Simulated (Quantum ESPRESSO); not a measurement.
# AlP (F-43m): phonons by level of theory, part 2 of 2

Wanted: the same phonon run on AlP (F-43m) at several levels.

Quantum ESPRESSO 7.5; DFT LDA, scalar-relativistic, plane waves, PseudoDojo norm-conserving pseudopotentials.

So far, highest optical zone-centre mode (no LO-TO term) (cm⁻¹): step 6 (modes with the sum rule) 441; step 11 (PBE PseudoDojo norm-conserving, cell volume +4.5 %, cutoff 44 Ry) 428.

The database entry behind the starting cell differs from later determinations by our own check (0.1 to 0.3 % short, probably kX units), so it need not match the best structure at ambient conditions.

## 14. Relaxation, LDA, GBRV ultrasoft (continued)

Relaxation path:

```tsv
step	energy less that of the first step (eV)	largest force (eV/Å)	pressure (GPa)	volume (Å³)
1	0.0000	0.0000	0.30	39.95
2	-0.0001	0.0000	0.16	40.01
3	-0.0001	0.0000	0.01	40.08
4	-0.0001	0.0000	0.00	40.08
5	-0.0001	0.0000	0.00	40.08
```

```tsv
conventional cell, symmetrised	before	after	change
a (Å)	5.427	5.433	+0.1 %
b (Å)	5.427	5.433	+0.1 %
c (Å)	5.427	5.433	+0.1 %
volume (Å³/atom)	19.97	20.04	+0.3 %
```

Final coordinates:

```cif
data_structure
_symmetry_space_group_name_H-M 'P 1'
_symmetry_Int_Tables_number 1
_cell_length_a 3.8414
_cell_length_b 3.8414
_cell_length_c 3.8414
_cell_angle_alpha 60.000
_cell_angle_beta 60.000
_cell_angle_gamma 60.000
_cell_volume 40.08
loop_
_atom_site_label
_atom_site_type_symbol
_atom_site_fract_x
_atom_site_fract_y
_atom_site_fract_z
_atom_site_occupancy
Al1 Al 0.00000 0.00000 0.00000 1
P2 P 0.25000 0.25000 0.25000 1
```

Numbers from this step:

- volume per atom: 20.04 Å³
- pressure: 0 GPa
- gap on the k-mesh: 1.415 eV

The volume changes by +0.3 % from the cell with which this run began.

## 15. Ground state, LDA, GBRV ultrasoft

Contents of scf.in:

```
&CONTROL
  calculation = 'scf'
  prefix      = 'x'
  outdir      = './tmp'
  pseudo_dir  = './pseudo'
  tprnfor     = .true.
  tstress     = .true.
/
&SYSTEM
  ibrav       = 0
  nat         = 2
  ntyp        = 2
  ecutwfc     = 40.0
  ecutrho     = 240.0
  occupations = 'fixed'
  nbnd        = 6
/
&ELECTRONS
  conv_thr         = 1.0d-12
  mixing_beta      = 0.7
  electron_maxstep = 100
/
ATOMIC_SPECIES
 Al     26.9815  Al.upf
 P      30.9738  P.upf
CELL_PARAMETERS angstrom
     0.000000000    2.716298725    2.716298725
     2.716298725    0.000000000    2.716298725
     2.716298725    2.716298725    0.000000000
ATOMIC_POSITIONS crystal
 Al     0.000000000   0.000000000   0.000000000
 P      0.250000000   0.250000000   0.250000000
K_POINTS automatic
 8 8 8 0 0 0
```

Launch:

```bash
$ OMP_NUM_THREADS=1 mpirun -n 4 pw.x -nk 4 -in scf.in > scf.out
```

It took 2.8 s on 4 MPI ranks of Arm Neoverse V1, shared host.

This step gave:

| Property | Result |
| --- | --- |
| pressure | -0.008 GPa |

## 16. Zone-centre response, LDA, GBRV ultrasoft

It starts from a fresh copy of the ground state of step 15.

Contents of ph.in:

```
phonons
&INPUTPH
  prefix = 'x'
  outdir = './tmp'
  fildyn = 'g.dyn'
  tr2_ph = 1.0d-18
  epsil  = .true.
/
0.000000000000 0.000000000000 0.000000000000
```

Launch:

```bash
$ OMP_NUM_THREADS=1 mpirun -n 4 ph.x -nk 4 -in ph.in > ph.out
```

It took 26 s on 4 MPI ranks; 1.7 min of CPU time.

Read from the output:

- miss of the charge sum rule: 0.05235 e
- largest acoustic frequency at the zone centre before the sum rule: -8.5 cm⁻¹
- highest optical zone-centre mode (no LO-TO term): 441.5 cm⁻¹
- lowest optical zone-centre mode: 441.5 cm⁻¹
- mean high-frequency dielectric constant: 8.627
- largest Born charge in size (third of the trace): 2.251 e

Born charge (rows field, columns displacement), before the sum rule (e), principal values of the symmetric part by kind of site:

```tsv
atom	atoms with these values	low	middle	high	mean
Al1	1	2.20	2.20	2.20	2.20
P2	1	-2.25	-2.25	-2.25	-2.25
```

In full for Al1:

```
2.20 0.00 0.00
0.00 2.20 0.00
0.00 0.00 2.20
```

The acoustic modes at Γ come out as far as 8.5 cm⁻¹ from zero, where they should vanish, a small numerical error; the Born charges miss their sum rule by 0.052 e, too much: mesh or cutoff is short for the field response.

## 17. Modes with the sum rule, LDA, GBRV ultrasoft

Contents of dynmat.in:

```
&INPUT
  fildyn = 'g.dyn'
  asr    = 'simple'
  fileig = 'dynmat.eig'
  lperm  = .true.
/
```

Launch:

```bash
$ dynmat.x -in dynmat.in > dynmat.out
```

Wall time 0.44 s (1 thread).

This step gave:

| Quantity | Value |
| --- | --- |
| mean static dielectric constant | 10.79 |

Unit eigenvectors of the mass-weighted matrix after the sum rule; no LO-TO term. The modes at Γ (shares of kinetic energy by element, %):

```tsv
mode	frequency (cm⁻¹)	symmetry	Al %	P %
1	0.0	acoustic	47	53
2	0.0	acoustic	47	53
3	0.0	acoustic	47	53
4	441.5	T2	53	47
5	441.5	T2	53	47
6	441.5	T2	53	47
```

With LDA and GBRV ultrasoft the highest optical mode lies at 442 cm⁻¹, +0.1 % from the first level, in a cell 0.3 % larger.

## 18. Modes along a direction of q (0 0 1)

Contents of dynmat.in:

```
&INPUT
  fildyn = 'g.dyn'
  asr    = 'simple'
  fileig = 'dynmat.eig'
  q(1)   = 0.0
  q(2)   = 0.0
  q(3)   = 1.0
/
```

Launch:

```bash
$ dynmat.x -in dynmat.in > dynmat.out
```

Elapsed: 0.45 s, on 1 thread.

Read from the output:

```
highest mode moved by the LO-TO term : 493.8 cm⁻¹
```

Zone-centre frequencies as printed; negative means imaginary. Modes:

```tsv
mode	frequency (cm⁻¹)
1	0
2	0
3	0
4	441.5
5	441.5
6	493.8
```

The field moves one mode, from 442 to 494 cm⁻¹; the others stay.

## 19. The ladder

Simple sum rule. Levels:

```tsv
functional	potentials	ecutwfc (Ry)	k mesh	volume (Å³/atom)	pressure (GPa)	gap (eV)	optical mode 1 (cm⁻¹)	optical mode 2 (cm⁻¹)	optical mode 3 (cm⁻¹)	mean ε∞	CPU time (s)
LDA	PseudoDojo norm-conserving	48	8x8x8	19.98	0	1.42	441	441	441	8.56	69.9
PBE	PseudoDojo norm-conserving	44	8x8x8	20.87	0.01	1.625	428.4	428.4	428.4	8.331	70.1
LDA	GBRV ultrasoft	40	8x8x8	20.04	-0.01	1.415	441.5	441.5	441.5	8.627	112.8
```

## 20. Summary of results

```
space group after relaxation                                                            : F-43m
volume per atom                                                                         : 20.0 Å³
gap on the k-mesh                                                                       : 1.42 eV
highest optical zone-centre mode (no LO-TO term)                                        : 441.0 cm⁻¹
highest mode moved by the LO-TO term (probably not converged in the k mesh)             : 493.6 cm⁻¹
mean high-frequency dielectric constant (probably not converged in the k mesh)          : 8.56
largest Born charge in size (third of the trace) (probably not converged in the k mesh) : 2.25 e
mean static dielectric constant (probably not converged in the k mesh)                  : 10.7
imaginary optical modes at the zone centre, first level (no q mesh in this session)     : none
highest listed optical mode, LDA with PseudoDojo NC                                     : 441.0 cm⁻¹
highest listed optical mode, PBE with PseudoDojo NC                                     : 428.4 cm⁻¹
highest listed optical mode, LDA with GBRV ultrasoft                                    : 441.5 cm⁻¹
```

In words: Counted from their means, the levels span 4.4 % in volume and 3.0 % in the highest listed mode. At the LDA level the optical modes of AlP (F-43m) at the zone centre (no LO-TO term) lie at 441 cm⁻¹. Along the directions run, the highest mode that the macroscopic field moves lies at 494 cm⁻¹. Lattice motion raises the mean dielectric constant from 8.560 to 10.72. The Born charges miss their sum rule by 0.051 e, a sign that the k mesh or the cutoff is short for the field response. ε∞, the Born charges and what follows from them are probably not converged in the k mesh. The Lyddane-Sachs-Teller relation holds: (ωLO/ωTO)² is 1.25 and ε₀/ε∞ is 1.25. These are harmonic frequencies at zero temperature: anharmonic shifts and linewidths and thermal expansion are left out. The LDA runs differ in the fit of the correlation energy, Perdew-Zunger in some and Perdew-Wang in others.

[Host names and launcher messages were left out of these logs when they were recorded.]

[Logs are printed without paths, hosts, clocks, repeated set-up lines and the standing remarks that a program may print on its own settings, such as how far it seeks lower states.]

[Hosts, paths, dates, database ids (printed as entryN), source tags and the programs' standing remarks are cut or masked in the printed files.]
